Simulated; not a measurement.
The crystal is GaP (P6_3mc).

```
Ga P
1.0
     3.84172    0.00000    0.00000
    -1.92086    3.32703    0.00000
     0.00000    0.00000    6.33293
Ga P
2 2
Cartesian
  1.9209 1.1090 3.1668
  0.0000 2.2180 0.0003
  1.9209 1.1090 5.5346
  0.0000 2.2180 2.3682
```

The cell and positions are those that the Materials Project relaxed with its own functionals (PBE, PBE+U or r2SCAN), kept fixed. This is not the form that GaP usually takes at ambient conditions.

Gaps computed with an electronic-structure code without a self-energy: LDA 1.20 eV, r2SCAN 1.74 eV, r2SCAN+SOC 1.71 eV, HSE06 2.17 eV and PBE0 2.83 eV.

Estimate the G0W0@r2SCAN gap with 6×6×4 mesh, 519 empty bands, screening to 200 eV, PAW set soft_1 files.

About 2.31 eV: on its mesh the run moves the gap from 1.74 eV by +0.58 eV. Among the scalar-relativistic levels given, HSE06 is nearest (−0.14 eV). Bands and cutoff are finite, so the gap is not at the basis limit. The miss can reach some tenths of an eV and take either sign; the mesh is an error of its own. The many-body steps are scalar-relativistic: spin-orbit coupling is not in them.

Wall times in the study that this comes from, which may hold more runs than are used here (GaP, 4 atoms), all on 1 × NVIDIA H100 80GB HBM3 (shared by up to 6 runs) with 3 threads of AMD EPYC 7R13 (Zen 3), shared host:

| run | level | k-mesh | cutoff | empty bands | screening cutoff | frequencies | wall time |
| --- | --- | --- | --- | --- | --- | --- | --- |
| SCF and bands | r2SCAN | 12×12×4 | 500 eV | – | – | – | 9.8 s |
| G0W0 | r2SCAN | 6×6×4 | 500 eV | 519 | 200 eV | contour deformation | 44 s |
| SCF and bands | HSE06 | 6×6×2 | 420 eV | – | – | – | 21 s |
| SCF and bands | r2SCAN, spin-orbit | 12×12×4 | 500 eV | – | – | – | 15 s |
| SCF and bands | PBE0 | 6×6×2 | 420 eV | – | – | – | 21 s |
| SCF and bands | LDA | 12×12×4 | 420 eV | – | – | – | 13 s |

[Paths, hosts, dates, memory and timing lines, banners, echoed tables and standing remarks are left out of the program output.]

[Logs are printed without paths, hosts, clocks, repeated set-up lines and the standing remarks that a program may print on its own settings, such as how far it seeks lower states.]

[Runs of the session that timed out or met a known fault of the program may be left out.]

[Cells called generated may have been cut or substituted from an entry of the Crystallography Open Database or the Materials Project.]

[Hosts, paths, dates, database ids (printed as entryN), source tags and the programs' standing remarks are cut or masked in the printed files.]
